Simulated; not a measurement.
# Reading EPR parameters

A crystal has the composition MBrO, where M is a 3d element. A calculation (PBE+U, spin-orbit coupling in second variation) gives:

| Property | Result |
| --- | --- |
| S | 1/2 |
| g, averaged over the cell's ions | 1.9281, 1.9435, 1.9813 |
| moment in its sphere | 0.69 μB |

**Question.** Which ion is it, and why?

The crystal is TiBrO, space group Pmmn. The spin sits on Ti, with 4 O + 2 Br at 1.95 to 2.54 Å round it. With the usual charges of the other elements M must be +3. The high-spin ion of that charge with S = 1/2 in this row is Ti³⁺ d¹. Low-spin ions are left aside. The shift is negative: in a shell less than half full the orbital moment opposes the spin.

Measured cost: 59 s on 2 threads of Arm Neoverse V2, shared host (SCF, magnetic anisotropy and fields at the nuclei, PBE+U, spin-polarised, TiBrO, 6 atoms, k-mesh 5×5×2, cutoff 420 eV).

[Hosts, paths, dates, database ids (printed as entryN), source tags and the programs' standing remarks are cut or masked in the printed files.]
